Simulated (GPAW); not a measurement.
# Angle-resolved view of monolayer P, strain -2 %, part 3 of 3

Wanted: the bands by layer, the work function or ionisation potential, and valence spectra of monolayer P, strain -2 %.

GPAW 26.7.0; DFT, PBEsol, PAW datasets of GPAW, plane waves, scalar-relativistic.

So far, gap on the k-mesh (eV): step 2 (relaxing the atoms) 0.441.

### 3. Bands by layer (continued)

Peaks of A(k,E) at the labelled points: for each region the eleven nearest the zero at most, each over 6 % of that point's highest, and the highest may be left out; weight and spread sum the levels within three half widths or 0.3 eV, so near peaks share levels. Peaks of the spectral function, the first 40 of 67 rows:

```
point  weight on  E (eV)  A (1/eV)  weight near the peak  rms spread of levels (eV)
    X      total   -3.38     12.48                     2                          0
    X      total    -2.5     12.53                     2                          0
    X      total   -0.84     12.29                     2                          0
    X      total    2.16     12.46                     2                          0
    X      total    3.36     13.65                     4                      0.079
    X        top   -3.38     2.916                 0.468                          0
    X        top    -2.5      0.77                 0.122                          0
    X        top   -0.84     1.137                 0.185                          0
    X        top    2.16     1.997                 0.321                          0
    X        top    3.36     1.296                  0.61                       0.07
    X     middle   -3.38     2.942                 0.471                          0
    X     middle    -2.5     2.581                 0.412                          0
    X     middle   -0.84     3.896                 0.635                          0
    X     middle    2.16     1.703                 0.273                          0
    X     middle    3.36     2.411                 0.637                      0.079
    Γ      total    -4.4     6.338                     1                          0
    Γ      total    -3.5     6.411                     1                          0
    Γ      total   -2.24     6.312                     1                          0
    Γ      total    -1.7     6.441                     1                          0
    Γ      total       0     6.428                     1                          0
    Γ      total    0.44     6.449                     1                          0
    Γ      total    1.52     6.382                     1                          0
    Γ      total    2.86     6.327                     1                          0
    Γ        top    -4.4     0.945                  0.15                          0
    Γ        top    -3.5     0.336                 0.052                          0
    Γ        top   -2.24      1.04                 0.166                          0
    Γ        top    -1.7     0.554                 0.085                          0
    Γ        top       0     1.418                  0.22                          0
    Γ        top    0.44      1.67                  0.26                          0
    Γ        top    1.52     0.695                 0.108                          0
    Γ        top    2.86      0.68                 0.107                          0
    Γ     middle   -5.06     1.928                 0.303                          0
    Γ     middle    -4.4     0.407                 0.062                          0
    Γ     middle    -3.5     1.637                 0.256                          0
    Γ     middle   -2.24     0.524                 0.082                          0
    Γ     middle    -1.7     0.669                 0.104                          0
    Γ     middle       0     1.607                 0.252                          0
    Γ     middle    0.44     0.899                 0.138                          0
    Γ     middle    1.52     1.498                 0.235                          0
    Γ     middle    2.86     0.976                 0.154                          0
```

From the valence-band maximum. Table of planar mean, electrostatic potential by z:

z (Å), planar mean, electrostatic potential (eV) and a bar from the least value:
```
        0        4.8 ##############################
        1        4.8 ##############################
        2        4.8 ##############################
        3        4.8 ##############################
        4        4.8 ##############################
        5        4.8 ##############################
        6        4.1 #############################
        7       -7.9 ########
        8       -8.5 #######
        9       -5.1 #############
       10      -12.3 
       11        3.8 ############################
       12        4.7 ##############################
       13        4.8 ##############################
       14        4.8 ##############################
       15        4.8 ##############################
       16        4.8 ##############################
       17        4.8 ##############################
```

The DOS has structure finer than the step of the table below, so its rows give means over 1 eV, whole bins alone (the curve runs from -16.8 to 4.52 eV). Peaks (eV: height): -5.2: 3.43, -3.5: 4.05, -2.2: 3.18, -1.7: 4.02, 2.5: 4.31, 3.0: 4.37, 4.4: 5.03.

Table of DOS by E, zero at the valence-band maximum; means over each step:

```
E (eV)  DOS (states/eV/cell)
   -16                0.0305
   -15                 0.797
   -14                 0.743
   -13                  1.28
   -12                 0.937
   -11                 0.417
   -10                 0.979
    -9                  1.42
    -8                 0.745
    -7                 0.351
    -6                  1.45
    -5                  2.17
    -4                  1.87
    -3                  2.23
    -2                  2.55
    -1                  1.73
     0                 0.335
     1                  1.10
     2                  2.50
     3                  3.18
     4                  2.78
```

Electrostatic potential energy averaged over the atom's compensation charge by atom:

```
atom  electrostatic potential energy averaged over the atom's compensation charge (eV)
  P1                                                                              -116
  P2                                                                              -116
  P3                                                                              -116
  P4                                                                              -116
```

States with weight above 0.08 nearest the zero at X of the zone, within the window kept, -7.7 to 3.5 eV (levels that the program groups as degenerate share a row):

```
E (eV)  weight, total  weight, top  weight, middle
 -3.38           2.00         0.47            0.47
 -2.49           2.00         0.12            0.41
 -0.83           2.00         0.18            0.64
  2.16           2.00         0.32            0.27
  3.35           2.00         0.16            0.36
```

States with weight above 0.08 nearest the zero at Γ of the zone, within the window kept, -7.7 to 3.5 eV (levels that the program groups as degenerate share a row):

```
E (eV)  weight, total  weight, top  weight, middle
 -6.05           1.00         0.19            0.32
 -5.06           1.00         0.09            0.30
 -4.39           1.00         0.15            0.06
 -3.50           1.00         0.05            0.26
 -2.23           1.00         0.17            0.08
 -1.70           1.00         0.09            0.10
  0.00           1.00         0.22            0.25
  0.44           1.00         0.26            0.14
  1.53           1.00         0.11            0.23
  2.87           1.00         0.11            0.15
```

States with weight above 0.08 nearest the zero at Y of the zone, within the window kept, -7.7 to 3.5 eV (levels that the program groups as degenerate share a row):

```
E (eV)  weight, total  weight, top  weight, middle
 -4.79           2.00         0.15            0.71
 -2.81           2.00         0.20            0.43
 -2.15           2.00         0.42            0.47
  1.20           2.00         0.23            0.36
  1.59           2.00         0.23            0.31
  3.33           2.00         0.50            0.28
```

States with weight above 0.08 nearest the zero at S of the zone, within the window kept, -7.7 to 3.5 eV (levels that the program groups as degenerate share a row):

```
E (eV)  weight, total  weight, top  weight, middle
 -5.23           2.00         0.23            0.39
 -5.22           2.00         0.21            0.43
 -1.52           2.00         0.48            0.34
  2.29           2.00         0.46            0.51
```

The largest force component on a free atom is 0.013 eV/Å, so the atoms are at rest for these settings too.

### 4. Summary of results

| Item | Value |
| --- | --- |
| ionisation potential | 4.79 eV |
| electron affinity (Kohn–Sham) | 4.35 eV |

In words: The valence top of monolayer P, strain -2 % lies 4.79 eV below the vacuum and the lowest empty level 4.35 eV. The gap on the path is nearly direct (the least direct gap, at Γ, is within 0.03 eV). The strain counts from the parent's lattice, not from this functional's own. The affinity uses the Kohn–Sham gap, which is too small, so the true affinity is lower and the true ionisation potential usually higher.

Wall times of the underlying runs (GPAW, PBEsol, P, 4 atoms, cutoff 420 eV), all on 2 MPI ranks of Intel Xeon at 2.80GHz (Skylake/Cascade Lake), shared host:

| run | k-mesh | wall time |
| --- | --- | --- |
| relaxation | 6×6×1 | 65 s |
| SCF and bands | 6×8×1 | 58 s |

[Logs are printed without paths, hosts, clocks, repeated set-up lines and the standing remarks that a program may print on its own settings, such as how far it seeks lower states.]

[Hosts, paths, dates, database ids (printed as entryN), source tags and the programs' standing remarks are cut or masked in the printed files.]

[Maps of the electrostatic potential energy from the unnamed code leave out the sawtooth potential of an applied field or a dipole correction, so their vacuum need not be flat; work functions include it.]
